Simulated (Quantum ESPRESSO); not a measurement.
# ZnS (F-43m): zone-centre phonons

Aim: the zone-centre modes of ZnS (F-43m).

Calculated with Quantum ESPRESSO 7.5; DFT LDA, scalar-relativistic, plane waves, PseudoDojo norm-conserving pseudopotentials.

The database entry behind the starting cell differs from later determinations by our own check (about 0.1 % short), so it need not match the best structure at ambient conditions.

### 1. Set-up

It takes space group F-43m (No. 216, cubic). Conventional cell: a = 5.404 Å, b = 5.404 Å, c = 5.404 Å, α = 90.00°, β = 90.00°, γ = 90.00°. Zn has 4 S at 2.34 Å nearest. S has 4 Zn at 2.34 Å nearest. Farther neighbours and most contacts between anions are not listed.

Structure file:

```
Zn S
1.0
    -2.70200    0.00000    2.70200
     0.00000    2.70200    2.70200
    -2.70200    2.70200    0.00000
Zn S
1 1
Cartesian
  -1.3510 1.3510 1.3510
  0.0000 0.0000 0.0000
```

### 2. A first look

Before anything dear is run, a loose run with smearing shows whether this is a metal and how far the cell is from rest.

probe.in reads:

```
 &control
    calculation='scf',
    prefix='x',
    outdir='./tmp',
    pseudo_dir='./pseudo',
    tprnfor=.true.,
    tstress=.true.,
    verbosity='high',
 /
 &system
    ibrav=2,
    celldm(1)=10.21207998,
    nat=2,
    ntyp=2,
    ecutwfc=92.0,
    occupations='smearing',
    smearing='gaussian',
    degauss=0.01,
 /
 &electrons
    conv_thr=1.0d-07,
    mixing_beta=0.7,
    electron_maxstep=100,
 /
ATOMIC_SPECIES
 Zn     65.3800  Zn.upf
 S      32.0600  S.upf
ATOMIC_POSITIONS crystal
 Zn     0.250000000   0.250000000   0.250000000
 S      0.000000000   0.000000000   0.000000000
K_POINTS automatic
 6 6 6 0 0 0
```

Launch:

```sh
OMP_NUM_THREADS=1 mpirun -n 4 pw.x -nk 4 -in probe.in > probe.out
```

The log of the run:

```text
[banners, grids, parts of the stress and lines that vanish by symmetry left out]
Program PWSCF v.7.5
     bravais-lattice index     =            2
     lattice parameter (alat)  =      10.2121  a.u.
[...]
kinetic-energy cutoff     =      92.0000  Ry
     charge density cutoff     =     368.0000  Ry
     scf convergence threshold =      1.0E-07
[...]
Exchange-correlation= SLA  PW   NOGX NOGC
                           (   1   4   0   0   0   0   0)
[...]
24 Sym. Ops. (no inversion) found
[...]
(     0          1          0      )
                  (     0          0          1      )
[...]
(  0.0000000  1.0000000  0.0000000 )
                  (  0.0000000  0.0000000  1.0000000 )
[...]
(     1          0         -1      )
                  (     0          0         -1      )
[...]
(  0.0000000  1.0000000  0.0000000 )
[...]
(    -1          0          1      )
                  (    -1          0          0      )
[...]
(  0.0000000  0.0000000  1.0000000 )
                  (  0.0000000 -1.0000000  0.0000000 )
[...]
number of k points=    16  Gaussian smearing, width (Ry)=  0.0100
[...]
End of self-consistent calculation
[...]
the Fermi energy is     8.2189 ev
!    total energy              =    -440.07798021 Ry
[...]
convergence has been achieved in   7 iterations
[...]
atom    1 type  1   force =     0.00000000    0.00000000   -0.00000000
     atom    2 type  2   force =     0.00000000    0.00000000    0.00000000
[...]
Total force =     0.000000     Total SCF correction =     0.000000
[...]
total   stress  (Ry/bohr**3)                   (kbar)     P=      -43.88
[...]
XML data file, charge density, pseudopotentials, collected wavefunctions

   JOB DONE.
```

Elapsed: 8.4 s, on 4 MPI ranks of Arm Neoverse N1, shared host.

This step gave:

```
volume per atom   : 19.73 Å³
pressure          : -4.388 GPa
gap on the k-mesh : 1.857 eV
```

A gap of 1.9 eV opens on this mesh, so the crystal is taken as an insulator; the start stands at -4.4 GPa.

### 3. Relaxation

The relaxation runs at a cutoff a fifth above that of the response, since stress converges more slowly with the basis than frequencies do. Forces and stress are brought to rest with tight thresholds.

relax.in reads:

```
 &control
    calculation='vc-relax',
    prefix='x',
    outdir='./tmp',
    pseudo_dir='./pseudo',
    tprnfor=.true.,
    tstress=.true.,
    forc_conv_thr=2.0d-05,
    etot_conv_thr=1.0d-07,
    nstep=40,
 /
 &system
    ibrav=2,
    celldm(1)=10.21207998,
    nat=2,
    ntyp=2,
    ecutwfc=110,
    occupations='fixed',
    nbnd=15,
 /
 &electrons
    conv_thr=1.0d-11,
    mixing_beta=0.7,
    electron_maxstep=100,
 /
 &ions
 /
 &cell
    press_conv_thr=0.2,
 /
ATOMIC_SPECIES
 Zn     65.3800  Zn.upf
 S      32.0600  S.upf
ATOMIC_POSITIONS crystal
 Zn     0.250000000   0.250000000   0.250000000
 S      0.000000000   0.000000000   0.000000000
K_POINTS automatic
 8 8 8 0 0 0
```

Launch:

```sh
OMP_NUM_THREADS=1 mpirun -n 4 pw.x -nk 4 -in relax.in > relax.out
```

The log of the run:

```text
[banners, grids, parts of the stress and lines that vanish by symmetry left out]
[banner, memory and clock lines left out]
Program PWSCF v.7.5

[...]
kinetic-energy cutoff     =     110.0000  Ry
     charge density cutoff     =     440.0000  Ry
     scf convergence threshold =      1.0E-11
[...]
energy convergence thresh.=      1.0E-07
     force convergence thresh. =      2.0E-05
     press convergence thresh. =      2.0E-01
     Exchange-correlation= SLA  PW   NOGX NOGC
                           (   1   4   0   0   0   0   0)
[...]
24 Sym. Ops. (no inversion) found
[...]
number of k points=    29
[...]
End of self-consistent calculation
[...]
highest occupied, lowest unoccupied level (ev):     7.0312    8.8894
!    total energy              =    -440.07824542 Ry
[...]
convergence has been achieved in   9 iterations
[...]
atom    1 type  1   force =     0.00000000    0.00000000    0.00000000
     atom    2 type  2   force =     0.00000000    0.00000000   -0.00000000
     Total force =     0.000000     Total SCF correction =     0.000000
[...]
total   stress  (Ry/bohr**3)                   (kbar)     P=      -44.48
[...]
number of bfgs steps    =   0
[...]
CELL_PARAMETERS (alat= 10.21207998)
[...]
ATOMIC_POSITIONS (crystal)
Zn               0.2500000000        0.2500000000        0.2500000000
S               -0.0000000000       -0.0000000000        0.0000000000
[...]
New effective cutoffs (rho, wfc):  445.84  111.68
[...]
End of self-consistent calculation
[...]
highest occupied, lowest unoccupied level (ev):     7.3660    9.3241
!    total energy              =    -440.07974795 Ry
[...]
convergence has been achieved in   8 iterations
[...]
atom    1 type  1   force =     0.00000000    0.00000000   -0.00000000
     atom    2 type  2   force =    -0.00000000   -0.00000000    0.00000000
     Total force =     0.000000     Total SCF correction =     0.000000
[...]
total   stress  (Ry/bohr**3)                   (kbar)     P=      -28.94
[...]
number of bfgs steps    =   1
[...]
CELL_PARAMETERS (alat= 10.21207998)
[...]
ATOMIC_POSITIONS (crystal)
Zn               0.2500000000        0.2500000000        0.2500000000
S                0.0000000000        0.0000000000       -0.0000000000
[...]
New effective cutoffs (rho, wfc):  456.21  114.27
[...]
End of self-consistent calculation
[...]
highest occupied, lowest unoccupied level (ev):     7.8896   10.0015
!    total energy              =    -440.08070374 Ry
[...]
convergence has been achieved in   9 iterations
[...]
atom    1 type  1   force =     0.00000000    0.00000000   -0.00000000
     atom    2 type  2   force =     0.00000000    0.00000000    0.00000000
     Total force =     0.000000     Total SCF correction =     0.000000
[...]
total   stress  (Ry/bohr**3)                   (kbar)     P=       -2.09
[...]
number of bfgs steps    =   2
[...]
CELL_PARAMETERS (alat= 10.21207998)
[...]
ATOMIC_POSITIONS (crystal)
[...]
New effective cutoffs (rho, wfc):  457.01  114.47
[...]
End of self-consistent calculation
[...]
highest occupied, lowest unoccupied level (ev):     7.9304   10.0541
!    total energy              =    -440.08070811 Ry
[...]
convergence has been achieved in   8 iterations
[...]
atom    1 type  1   force =     0.00000000    0.00000000   -0.00000000
     atom    2 type  2   force =    -0.00000000   -0.00000000    0.00000000
     Total force =     0.000000     Total SCF correction =     0.000000
[...]
total   stress  (Ry/bohr**3)                   (kbar)     P=        0.14
[...]
number of bfgs steps    =   3
[...]
CELL_PARAMETERS (alat= 10.21207998)
[...]
ATOMIC_POSITIONS (crystal)
[...]
New effective cutoffs (rho, wfc):  456.96  114.46
[...]
End of self-consistent calculation
[...]
highest occupied, lowest unoccupied level (ev):     7.9278   10.0508
!    total energy              =    -440.08070813 Ry
[...]
convergence has been achieved in   5 iterations
[...]
atom    1 type  1   force =     0.00000000    0.00000000   -0.00000000
     atom    2 type  2   force =    -0.00000000   -0.00000000    0.00000000
     Total force =     0.000000     Total SCF correction =     0.000000
[...]
total   stress  (Ry/bohr**3)                   (kbar)     P=       -0.00
[...]
bfgs converged in   5 scf cycles and   4 bfgs steps
[...]
End of BFGS Geometry Optimization
     Final enthalpy           =    -440.0807081304 Ry
     File ./tmp/x.bfgs deleted, as requested
[...]
CELL_PARAMETERS (alat= 10.21207998)
[...]
ATOMIC_POSITIONS (crystal)
Zn               0.2500000000        0.2500000000        0.2500000000
S                0.0000000000       -0.0000000000       -0.0000000000
[...]
Final scf calculation at the relaxed structure.
[...]
kinetic-energy cutoff     =     110.0000  Ry
     charge density cutoff     =     440.0000  Ry
     scf convergence threshold =      1.0E-13
[...]
press convergence thresh. =      2.0E-01
     Exchange-correlation= SLA  PW   NOGX NOGC
                           (   1   4   0   0   0   0   0)
[...]
24 Sym. Ops. (no inversion) found
[...]
number of k points=    29
[...]
End of self-consistent calculation
[...]
highest occupied, lowest unoccupied level (ev):     7.9278   10.0508
!    total energy              =    -440.08070450 Ry
[...]
convergence has been achieved in  12 iterations
[...]
atom    1 type  1   force =     0.00000000    0.00000000    0.00000000
     atom    2 type  2   force =     0.00000000   -0.00000000   -0.00000000
     Total force =     0.000000     Total SCF correction =     0.000000
[...]
total   stress  (Ry/bohr**3)                   (kbar)     P=       -0.00
[...]
XML data file, charge density, pseudopotentials, collected wavefunctions
```

Run time: 1.9 min. Hardware: 4 MPI ranks.

Step by step:

| step | energy less that of the first step (eV) | largest force (eV/Å) | pressure (GPa) | volume (Å³) |
| --- | --- | --- | --- | --- |
| 1 | 0.0000 | 0.0000 | -4.45 | 39.45 |
| 2 | -0.0204 | 0.0000 | -2.89 | 38.57 |
| 3 | -0.0334 | 0.0000 | -0.21 | 37.26 |
| 4 | -0.0335 | 0.0000 | 0.01 | 37.16 |
| 5 | -0.0335 | 0.0000 | 0.00 | 37.17 |
| 6 | -0.0335 | 0.0000 | 0.00 | 37.17 |

| conventional cell, symmetrised | before | after | change |
| --- | --- | --- | --- |
| a (Å) | 5.404 | 5.298 | -2.0 % |
| b (Å) | 5.404 | 5.298 | -2.0 % |
| c (Å) | 5.404 | 5.298 | -2.0 % |
| volume (Å³/atom) | 19.73 | 18.58 | -5.8 % |

The relaxed structure:

```xyz
2
Lattice="-2.6488 0.0000 2.6488 0.0000 2.6488 2.6488 -2.6488 2.6488 0.0000" Properties=species:S:1:pos:R:3 pbc="T T T"
Zn   -1.3244    1.3244    1.3244
S     0.0000    0.0000    0.0000
```

The last row of the table of steps is pw.x's closing run on a basis chosen anew for the final cell, so its energy can jump.

Read from the output:

| Property | Result |
| --- | --- |
| volume per atom | 18.58 Å³ |
| pressure | 0 GPa |
| gap on the k-mesh | 2.123 eV |

The volume changes by -5.8 % from the cell with which this run began.

### 4. Self-consistent run for the response

Perturbation theory inherits every error of the wavefunctions, so the threshold is set near the limit of the arithmetic. With a gap, occupations are fixed, which also allows the response to an electric field.

scf.in reads:

```
 &control
    calculation='scf',
    prefix='x',
    outdir='./tmp',
    pseudo_dir='./pseudo',
    tprnfor=.true.,
    tstress=.true.,
 /
 &system
    ibrav=2,
    celldm(1)=10.01085497,
    nat=2,
    ntyp=2,
    ecutwfc=92.0,
    occupations='fixed',
    nbnd=15,
 /
 &electrons
    conv_thr=1.0d-12,
    mixing_beta=0.7,
    electron_maxstep=100,
 /
ATOMIC_SPECIES
 Zn     65.3800  Zn.upf
 S      32.0600  S.upf
ATOMIC_POSITIONS crystal
 Zn     0.250000000   0.250000000   0.250000000
 S      0.000000000   0.000000000   0.000000000
K_POINTS automatic
 8 8 8 0 0 0
```

Launch:

```sh
OMP_NUM_THREADS=1 mpirun -n 4 pw.x -nk 4 -in scf.in > scf.out
```

The log of the run:

```text
[banners, grids, parts of the stress and lines that vanish by symmetry left out]
[banner, memory and clock lines left out]
Program PWSCF v.7.5

[...]
kinetic-energy cutoff     =      92.0000  Ry
     charge density cutoff     =     368.0000  Ry
     scf convergence threshold =      1.0E-12
[...]
Exchange-correlation= SLA  PW   NOGX NOGC
                           (   1   4   0   0   0   0   0)
[...]
24 Sym. Ops. (no inversion) found
[...]
number of k points=    29
[...]
End of self-consistent calculation
[...]
highest occupied, lowest unoccupied level (ev):     7.9279   10.0508
!    total energy              =    -440.08069255 Ry
[...]
convergence has been achieved in  11 iterations
[...]
atom    1 type  1   force =     0.00000000    0.00000000   -0.00000000
     atom    2 type  2   force =    -0.00000000   -0.00000000    0.00000000
     Total force =     0.000000     Total SCF correction =     0.000000
[...]
total   stress  (Ry/bohr**3)                   (kbar)     P=       -0.01
[...]
XML data file, charge density, pseudopotentials, collected wavefunctions
```

Wall time 20 s (4 MPI ranks).

This step gave:

- pressure: -0.001 GPa

The cell stands at -0.001 GPa, close enough for phonons.

[end of part 1 of 2]

[Host names and launcher messages were left out of these logs when they were recorded.]

[Logs are printed without paths, hosts, clocks, repeated set-up lines and the standing remarks that a program may print on its own settings, such as how far it seeks lower states.]

[Hosts, paths, dates, database ids (printed as entryN), source tags and the programs' standing remarks are cut or masked in the printed files.]
